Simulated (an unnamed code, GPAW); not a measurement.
## Polarisability and absorbance of two-dimensional TiSeS (model structure)

Aim: how much light one layer of TiSeS (model structure) absorbs, and at which energies. The structure is a model built here, which may or may not match a known phase. The cell is first relaxed with the unnamed code.

Method: DFT, PBE, plane-wave PAW (GPAW data sets), scalar-relativistic, RPA, optical limit, in GPAW 26.7.0.

### 1. The starting structure

The cell holds 3 atoms: 1 Se, 1 Ti and 1 S. Cell: a = 3.536 Å, b = 3.536 Å, c = 29.703 Å, α = 90.0°, β = 90.0°, γ = 120.0°. The S of the upper face replaced by Se in a single layer of TiS2. Vacuum lies along c. The height across the vacuum is the one that the program set for its solve, not the one typed.

### 2. Relaxation

Spectra hang on bond lengths, so the cell is first brought to its minimum.

This step: DFT, PBE, plane-wave PAW, default files, scalar-relativistic, relaxation (unnamed code).

File input.yaml:

```yaml
crystal:
  lattice:
    - [3.5364918917, 2.9e-09, 0.0]
    - [-1.7682459484, 3.0626918171, 0.0]
    - [0.0, 0.0, 18.8475]
  atoms:
    - { symbol: Se, position: [0.6666666667, 0.3333333333, 0.57829673] }
    - { symbol: Ti, position: [0.0, 0.0, 0.5] }
    - { symbol: S, position: [0.3333333333, 0.6666666667, 0.42170327] }
  periodic: [true, true, false]
kpoints:
  mp_grid: { grid: [7, 7, 1] }
scf:
  occupations: { method: fermi_dirac, width: 0.05 }
hamiltonian:
  xc: pbe
output:
  forces: true
  stress: true
relax:
  f_tol: 0.02
  max_steps: 50
  cell: {}
```

On the command line:

```
> dft run input.yaml --threads 1 --pin off --max-ram 4096MiB --backend cpu --events-out ev --progress --plain --runs-dir out
```

Numbers of over 12 decimals in the logs are rounded to 6 here.

The log of the run:

```text
Warning: crystal.periodic: the lattice vector that does not repeat stood 0.000° off the slab's normal, 18.848 Å along it as the deck builds it. The run solves the slab on a vector along the normal, 29.703 Å long, with every atom where it was (on the deck's vector they left 15.90 Å outside them, and the widest stretch free of ions among them is 1.48 Å). A fractional position that the run reports is one of the run's ce [...]
crystal.periodic: the lattice vector that does not repeat stood 0.000° off the slab's normal, 18.848 Å along it as the deck builds it. The run solves the slab on a vector along the normal, 29.703 Å long, with every atom where it was (on the deck's vector they left 15.90 Å outside them, and the widest stretch free of ions among them is 1.48 Å). A fractional position that the run reports is one of the run's cell, which [...]
Engine: dft, aarch64-unknown-linux-gnu
Pseudopotentials: kind: paw
Pseudopotential: Se, paw, valence charge 16, recommended cutoff 420 eV (normal), Se.paw
Pseudopotential: Ti, paw, valence charge 12, recommended cutoff 420 eV (normal), Ti.paw
Pseudopotential: S, paw, valence charge 6, recommended cutoff 420 eV (normal), S.paw
Functional definition: PBE
  parameter kappa = 0.804
  parameter beta = 0.066725
  exchange = pbe_x(kappa = kappa, mu = beta*pi^2/3)
  correlation = pbe_c(beta = beta)
Crystal: 3 atoms, lattice volume = 321.716 Å³
Basis set: ecut = 420 eV, 6249 PW (Γ), exchange–correlation on 48×48×400 points (8 copies of the dense FFT grid, shifted against one another)
Bands: 21, of which v1, the nominal top of the filled ones, is band 17 counted from 1 (16 counted from 0)
Symmetry: 6 space group operations
Space group: P3m1 (ITA 156), of the structure as read, at distance tolerance 6.9e-5 Å
k-points: 8 of 49 (time reversal used)
Non-local potential: Se, projectors of the file, l = 0: 2, l = 1: 2, l = 2: 3, l = 3: 1
Non-local potential: Ti, projectors of the file, l = 0: 3, l = 1: 2, l = 2: 3, l = 3: 1
Non-local potential: S, projectors of the file, l = 0: 2, l = 1: 2, l = 2: 2
PAW form: soft (Blöchl's): semilocal exchange-correlation on the pseudo side does not see the compensation charge
PAW one-centre angular grid: Se, 590 points (default); XC on 64 Gauss nodes
PAW one-centre angular grid: Ti, 590 points (default); XC on 64 Gauss nodes
PAW one-centre angular grid: S, 110 points (default); XC on 64 Gauss nodes
Initial density: superposition of atomic densities (neutral atoms: chi_scale 0, normalization atom), corrected by the library's trained network
Initial wavefunctions: pseudopotential atomic-orbital guess
Functional: x = pbe(κ = 0.804, μ = 0.219515), c = pbe(β = 0.066725)
SCF iter   1: F=—  HF=-8874.310774 eV  |F-HF|=—  |Δ(HF+E_count)|=         —  Δρ=1.31e-3  dr2=4.95e-2  ethr=1.77e-3  ⟨swp⟩=11.2  Hψ=1128  notcnv=0
preconditioner: auto → LDOS  [insulator: Δε(μ)=0.719 eV  Ē_g=6.625 eV  σ=0.050 eV  W_gap=0.74  n_scr=16 (ndim 8)  ℏωp=8.3 eV  f_vac=0.774  D(μ)=1.24/eV (n_scr^D=6)  ε∞_Penn≈2.6  β→1.0]
SCF iter   2: F=—  HF=-8874.309719 eV  |F-HF|=—  |Δ(HF+E_count)|=   1.06e-3  Δρ=9.02e-4  dr2=2.45e-2  ethr=1.46e-4  ⟨swp⟩=2.9  Hψ=334  notcnv=0
SCF iter   3: F=—  HF=-8874.307674 eV  |F-HF|=—  |Δ(HF+E_count)|=   2.04e-3  Δρ=1.63e-4  dr2=2.35e-4  ethr=7.20e-5  ⟨swp⟩=2.1  Hψ=237  notcnv=0
SCF iter   4: F=—  HF=-8874.307726 eV  |F-HF|=—  |Δ(HF+E_count)|=   5.20e-5  Δρ=7.54e-5  dr2=2.29e-5  ethr=6.91e-7  ⟨swp⟩=3.4  Hψ=361  notcnv=0
SCF iter   5: F=—  HF=-8874.307663 eV  |F-HF|=—  |Δ(HF+E_count)|=   6.37e-5  Δρ=2.44e-5  dr2=3.17e-6  ethr=6.72e-8  ⟨swp⟩=3.1  Hψ=295  notcnv=0
SCF iter   6: F=-8874.307664 eV  HF=-8874.307664 eV  |F-HF|=4.92e-7  |Δ(HF+E_count)|=   1.28e-6  Δρ=5.15e-6  dr2=6.42e-8  ethr=2.94e-10  ⟨swp⟩=6.2  Hψ=933  notcnv=0
SCF 1 converged in 6 iterations: F = -8874.307664 eV  dr2 = 6.42e-8
  greatest PAW one-centre occupation: 1.000 electrons in one spin orbital (limit 2), on the Se atom at site 0 (counted from 0), in its partial waves of l = 2
relax step   1: F+E_penalty+E_count = -8874.30766448 eV  Δ(F+E_penalty+E_count) = +0.000e0 eV  max|allowed force component| = 1.764e0 eV/Å  Δτ_max = 0.0000 Å  P = -1.608 N/m  Ω = 321.716 Å³  fix = [c, alpha, beta]  reactions: c -0.000 N/m  (6 SCF iters, dr2 threshold 1.00e-7 eV, accepted)
Crystal: 3 atoms, lattice volume = 313.138 Å³
Basis set: ecut = 420 eV, 6093 PW (Γ), exchange–correlation on 48×48×400 points (8 copies of the dense FFT grid, shifted against one another)
Initial density: handed on by an earlier stage of this run
Initial wavefunctions: those handed on with the density
iter 1 solved again at ethr=2.76e-4 eV; its pass at ethr=3.10e-3 eV (dr2=9.38e-2 eV) is discarded
SCF iter   1: F=—  HF=-8874.472010 eV  |F-HF|=—  |Δ(HF+E_count)|=         —  Δρ=4.13e-3  dr2=9.39e-2  ethr=2.76e-4  ⟨swp⟩=1.9  Hψ=1334  notcnv=0
preconditioner: auto → LDOS  [insulator: Δε(μ)=0.581 eV  Ē_g=6.741 eV  σ=0.050 eV  W_gap=0.68  n_scr=16 (ndim 8)  ℏωp=8.4 eV  f_vac=0.772  D(μ)=1.13/eV (n_scr^D=6)  ε∞_Penn≈2.6  β→1.0]
SCF iter   2: F=—  HF=-8874.466175 eV  |F-HF|=—  |Δ(HF+E_count)|=   5.83e-3  Δρ=1.56e-3  dr2=2.52e-2  ethr=2.76e-4  ⟨swp⟩=3.2  Hψ=313  notcnv=0
SCF iter   3: F=—  HF=-8874.461865 eV  |F-HF|=—  |Δ(HF+E_count)|=   4.31e-3  Δρ=5.59e-4  dr2=2.71e-3  ethr=7.42e-5  ⟨swp⟩=2.6  Hψ=283  notcnv=0
SCF iter   4: F=—  HF=-8874.461708 eV  |F-HF|=—  |Δ(HF+E_count)|=   1.57e-4  Δρ=3.11e-4  dr2=8.20e-4  ethr=7.97e-6  ⟨swp⟩=2.8  Hψ=290  notcnv=0
SCF iter   5: F=—  HF=-8874.461653 eV  |F-HF|=—  |Δ(HF+E_count)|=   5.48e-5  Δρ=8.68e-5  dr2=4.86e-5  ethr=2.41e-6  ⟨swp⟩=2.4  Hψ=207  notcnv=0
SCF iter   6: F=—  HF=-8874.461638 eV  |F-HF|=—  |Δ(HF+E_count)|=   1.51e-5  Δρ=2.63e-5  dr2=1.86e-6  ethr=1.43e-7  ⟨swp⟩=3.1  Hψ=281  notcnv=0
SCF iter   7: F=-8874.461643 eV  HF=-8874.461642 eV  |F-HF|=5.23e-7  |Δ(HF+E_count)|=   4.37e-6  Δρ=8.44e-6  dr2=2.35e-7  ethr=8.82e-10  ⟨swp⟩=7.2  Hψ=766  notcnv=0
SCF 2 converged in 7 iterations: F = -8874.461643 eV  dr2 = 2.35e-7
relax step   2: F+E_penalty+E_count = -8874.46164296 eV  Δ(F+E_penalty+E_count) = -1.540e-1 eV  max|allowed force component| = 1.735e-1 eV/Å  Δτ_max = 0.0889 Å  P = -0.737 N/m  Ω = 313.138 Å³  energy of the carried Pulay correction = +1.043e-4 eV  fix = [c, alpha, beta]  reactions: c -0.000 N/m  (7 SCF iters, dr2 threshold 3.00e-7 eV, accepted)
Crystal: 3 atoms, lattice volume = 309.447 Å³
Basis set: ecut = 420 eV, 6021 PW (Γ), exchange–correlation on 48×48×400 points (8 copies of the dense FFT grid, shifted against one another)
iter 1 solved again at ethr=2.90e-5 eV; its pass at ethr=3.10e-3 eV (dr2=9.85e-3 eV) is discarded
SCF iter   1: F=—  HF=-8874.466370 eV  |F-HF|=—  |Δ(HF+E_count)|=         —  Δρ=1.10e-3  dr2=1.01e-2  ethr=2.90e-5  ⟨swp⟩=2.1  Hψ=1218  notcnv=0
preconditioner: auto → LDOS  [insulator: Δε(μ)=0.537 eV  Ē_g=6.832 eV  σ=0.050 eV  W_gap=0.68  n_scr=16 (ndim 8)  ℏωp=8.4 eV  f_vac=0.773  D(μ)=1.12/eV (n_scr^D=6)  ε∞_Penn≈2.5  β→1.0]
SCF iter   2: F=—  HF=-8874.467481 eV  |F-HF|=—  |Δ(HF+E_count)|=   1.11e-3  Δρ=1.40e-3  dr2=2.46e-2  ethr=2.90e-5  ⟨swp⟩=2.4  Hψ=274  notcnv=0  recentre
SCF iter   3: F=—  HF=-8874.465237 eV  |F-HF|=—  |Δ(HF+E_count)|=   2.24e-3  Δρ=4.59e-4  dr2=2.10e-3  ethr=2.90e-5  ⟨swp⟩=2.6  Hψ=270  notcnv=0
SCF iter   4: F=—  HF=-8874.465024 eV  |F-HF|=—  |Δ(HF+E_count)|=   2.13e-4  Δρ=6.88e-5  dr2=1.51e-5  ethr=6.17e-6  ⟨swp⟩=2.5  Hψ=235  notcnv=0
SCF iter   5: F=—  HF=-8874.465017 eV  |F-HF|=—  |Δ(HF+E_count)|=   6.31e-6  Δρ=1.76e-5  dr2=2.05e-6  ethr=4.45e-8  ⟨swp⟩=3.2  Hψ=336  notcnv=0
SCF iter   6: F=-8874.465019 eV  HF=-8874.465019 eV  |F-HF|=7.01e-8  |Δ(HF+E_count)|=   1.46e-6  Δρ=4.01e-6  dr2=9.62e-8  ethr=8.82e-10  ⟨swp⟩=7.1  Hψ=773  notcnv=0
SCF 3 converged in 6 iterations: F = -8874.465019 eV  dr2 = 9.62e-8
relax step   3: F+E_penalty+E_count = -8874.46501879 eV  Δ(F+E_penalty+E_count) = -3.376e-3 eV  max|allowed force component| = 9.521e-2 eV/Å  Δτ_max = 0.0110 Å  P = +0.142 N/m  Ω = 309.447 Å³  energy of the carried Pulay correction = +1.500e-4 eV  fix = [c, alpha, beta]  reactions: c +0.000 N/m  (6 SCF iters, dr2 threshold 3.00e-7 eV, accepted)
[...]
relax step   4: F+E_penalty+E_count = -8874.46547053 eV  Δ(F+E_penalty+E_count) = -4.517e-4 eV  max|allowed force component| = 2.633e-2 eV/Å  Δτ_max = 0.0086 Å  P = -0.013 N/m  Ω = 309.318 Å³  energy of the carried Pulay correction = +1.516e-4 eV  fix = [c, alpha, beta]  reactions: c -0.000 N/m  (6 SCF iters, dr2 threshold 3.00e-7 eV, accepted)
[...]
relax step   5: F+E_penalty+E_count = -8874.46551272 eV  Δ(F+E_penalty+E_count) = -4.219e-5 eV  max|allowed force component| = 6.926e-4 eV/Å  Δτ_max = 0.0023 Å  P = +0.006 N/m  Ω = 309.439 Å³  energy of the carried Pulay correction = +1.501e-4 eV  fix = [c, alpha, beta]  reactions: c +0.000 N/m  (5 SCF iters, dr2 threshold 4.33e-8 eV, accepted)
Initial wavefunctions: pseudopotential atomic-orbital guess (no wavefunctions were taken with the density)
iter 1 solved again at ethr=7.08e-7 eV; its pass at ethr=3.10e-3 eV (dr2=2.41e-4 eV) is discarded
SCF iter   1: F=—  HF=-8874.465370 eV  |F-HF|=—  |Δ(HF+E_count)|=         —  Δρ=1.30e-5  dr2=8.24e-8  ethr=7.08e-7  ⟨swp⟩=5.1  Hψ=1740  notcnv=0
eigensolver tolerance schedule: the retry pair's looser diagonalisation over-reported the residual by 2920.69 of it (diagonalisation noise at 2.01 of the residual, at the tolerance the schedule requests for it); recorded, not acted on — ethr = c·dr2/N_el stays at c = 1.0e-1
preconditioner: auto → LDOS  [insulator: Δε(μ)=0.533 eV  Ē_g=6.840 eV  σ=0.050 eV  W_gap=0.68  n_scr=16 (ndim 8)  ℏωp=8.4 eV  f_vac=0.773  D(μ)=1.12/eV (n_scr^D=6)  ε∞_Penn≈2.5  β→1.0]
SCF iter   2: F=—  HF=-8874.465342 eV  |F-HF|=—  |Δ(HF+E_count)|=   2.79e-5  Δρ=3.77e-6  dr2=2.20e-7  ethr=2.42e-10  ⟨swp⟩=4.8  Hψ=523  notcnv=0
SCF iter   3: F=—  HF=-8874.465342 eV  |F-HF|=—  |Δ(HF+E_count)|=   4.70e-8  Δρ=3.85e-6  dr2=2.75e-7  ethr=2.42e-10  ⟨swp⟩=2.8  Hψ=325  notcnv=0
SCF iter   4: F=—  HF=-8874.465342 eV  |F-HF|=—  |Δ(HF+E_count)|=   1.26e-8  Δρ=1.01e-6  dr2=1.47e-8  ethr=2.42e-10  ⟨swp⟩=2.8  Hψ=239  notcnv=0
SCF iter   5: F=—  HF=-8874.465342 eV  |F-HF|=—  |Δ(HF+E_count)|=   1.34e-9  Δρ=2.65e-7  dr2=1.06e-9  ethr=4.31e-11  ⟨swp⟩=3.2  Hψ=353  notcnv=0
SCF iter   6: F=—  HF=-8874.465342 eV  |F-HF|=—  |Δ(HF+E_count)|=  3.09e-10  Δρ=7.54e-8  dr2=3.09e-11  ethr=3.13e-12  ⟨swp⟩=2.2  Hψ=305  notcnv=0
SCF iter   7: F=-8874.465342 eV  HF=-8874.465342 eV  |F-HF|=4.91e-11  |Δ(HF+E_count)|=  2.75e-10  Δρ=9.75e-9  dr2=2.76e-13  ethr=1.00e-12  ⟨swp⟩=9.0  Hψ=947  notcnv=0
SCF 6 converged in 7 iterations: F = -8874.465342 eV  dr2 = 2.76e-13
relax step   6: F+E_penalty+E_count = -8874.46534198 eV  Δ(F+E_penalty+E_count) = +1.707e-4 eV  max|allowed force component| = 6.943e-4 eV/Å  Δτ_max = 0.0000 Å  P = +0.008 N/m  Ω = 309.439 Å³  fix = [c, alpha, beta]  reactions: c +0.000 N/m  stress off target by 8.07e-3 N/m on what of the cell is left free  SCF on the basis re-selected at this cell (its energy is not comparable with the rows above)  (7 SCF iters)
basis re-selected at this cell: Δ(F+E_penalty+E_count) = +1.707e-4 eV, ΔP = +0.002 N/m vs the last step (what re-selecting the basis moved, of the pressure what is left beyond the Pulay correction that the steps carried, after the strain that the cell walked since its last selection, with what the two solves' SCF thresholds leave and, on support functions, any second-order correction that the steps lacked; it is no m [...]
SCF converged after 7 iterations
Free energy (F): -8874.465342 eV
Harris-Foulkes:  -8874.465342 eV  (|F-HF|=4.91e-11)
Internal energy: -8874.456953 eV  (E = F + TS)
E sigma→0 (E₀):  -8874.461148 eV
Entropy (-TS):   -0.008389 eV (-2.796 meV/atom)
Fermi energy:    -5.441768 eV
--- Per-component energies (eV) ---
  E_band       = -1059.761200
  E_kinetic    = 496.643068
  E_local      = -63767.388318  (includes V_loc(G=0)·N_el)
  E_nonlocal   = -561.085750
  E_hartree    = 31517.546669
  E_xc         = -299.305291
  E_vxc        = -308.175057  (∫ρ·V_xc dr)
  E_paw        = -3557.955398  (= ΣΔE_a)
  E_vpaw       = 45.152012  (= ΣTr[D̂ρ^β])
  E_aug_tail   = -0.000482  (compensation charges beyond the density's cutoff)
  E_ewald      = 27297.088549
  E_smearing   = -0.008389  (= −TS)
  E_closure    = 0.000000  (closes the sum)
  Σ components = -8874.465342   (vs F -8874.465342, Δ=0.00e0)
--- Forces (eV/Å), atoms counted from 1 ---
  atom   1  Se     0.00000000     0.00000000     0.00055180
  atom   2  Ti    -0.00000000     0.00000000    -0.00069416
  atom   3  S      0.00000000    -0.00000000     0.00014282
  max |Σ_I F_I| component: 4.59e-7 eV/Å
--- 2D stress c σ (N/m, compression-positive) ---
        0.008068       0.000000      -0.000000
        0.000000       0.008068       0.000000
       -0.000000       0.000000       0.000000
  P = ½ c Tr σ = 0.0081 N/m
--- Relaxed structure (5 steps of the walk, 5 accepted, 1 SCFs on fresh bases) ---
  F+E_penalty+E_count = -8874.46534198 eV   max|allowed force component| = 6.943e-4 eV/Å   (the final SCF, on the basis selected at the relaxed cell)
  cell:  # Å, volume = 309.4386 Å³
    - [3.468353, 2.865939497703971e-9, 0]
    - [-1.734177, 3.003682, 0]
    - [0, 0, 29.702790]
  atoms:
    - { symbol: Se, position: [0.666667, 0.333333, 0.368971] }
    - { symbol: Ti, position: [1.0075252145998625e-18, 0, 0.314027] }
    - { symbol: S, position: [0.333333, 0.666667, 0.268807] }
```

It took 25 s on 1 thread of Arm Neoverse V2, shared host; peak memory 0.45 GiB.

With the open boundary the program solves in a cell lengthened to 29.7 Å along the normal; volumes below are of that cell.

The steps of the relaxation:

```
step  energy less that of the first step (eV)  largest force component (eV/Å)  volume (Å³)
   1                                   0.0000                          1.7644       321.72
   2                                  -0.1540                          0.1735       313.14
   3                                  -0.1574                          0.0952       309.45
   4                                  -0.1578                          0.0263       309.32
   5                                  -0.1578                          0.0007       309.44
  6*                                  -0.1577                          0.0007       309.44
```

Relaxation steps marked * repeat the geometry before them on a plane-wave basis chosen anew for their cell, so energy and pressure can jump there.

Forces are held to the 6 operations that the run works with; a distortion that breaks them can't arise in this run.

```
cell as run  before  after  change
      a (Å)   3.536  3.468  -1.9 %
      b (Å)   3.536  3.468  -1.9 %
```

The atoms that moved most (Å, along periodic axes as changes of fractional coordinates times the final cell, across vacuum about the mean position):

```
atom     dx     dy      dz  length
 Ti2  0.000  0.000  -0.096   0.096
 Se1  0.000  0.000   0.060   0.060
  S3  0.000  0.000   0.036   0.036
```

Final coordinates:

```
Se Ti S
1.0
     3.46835    0.00000    0.00000
    -1.73418    3.00368    0.00000
     0.00000    0.00000   29.70279
Se Ti S
1 1 1
Direct
  0.66667 0.33333 0.36897
  0.00000 0.00000 0.31403
  0.33333 0.66667 0.26881
```

The relaxation ends with a largest force component of 6.9e-4 eV/Å.

(Part 1 of 3 ends here.)

[Machine, clock and banner lines and Python warnings are left out of the logs.]

[Logs are printed without paths, hosts, clocks, repeated set-up lines and the standing remarks that a program may print on its own settings, such as how far it seeks lower states.]

[Hosts, paths, dates, database ids (printed as entryN), source tags and the programs' standing remarks are cut or masked in the printed files.]
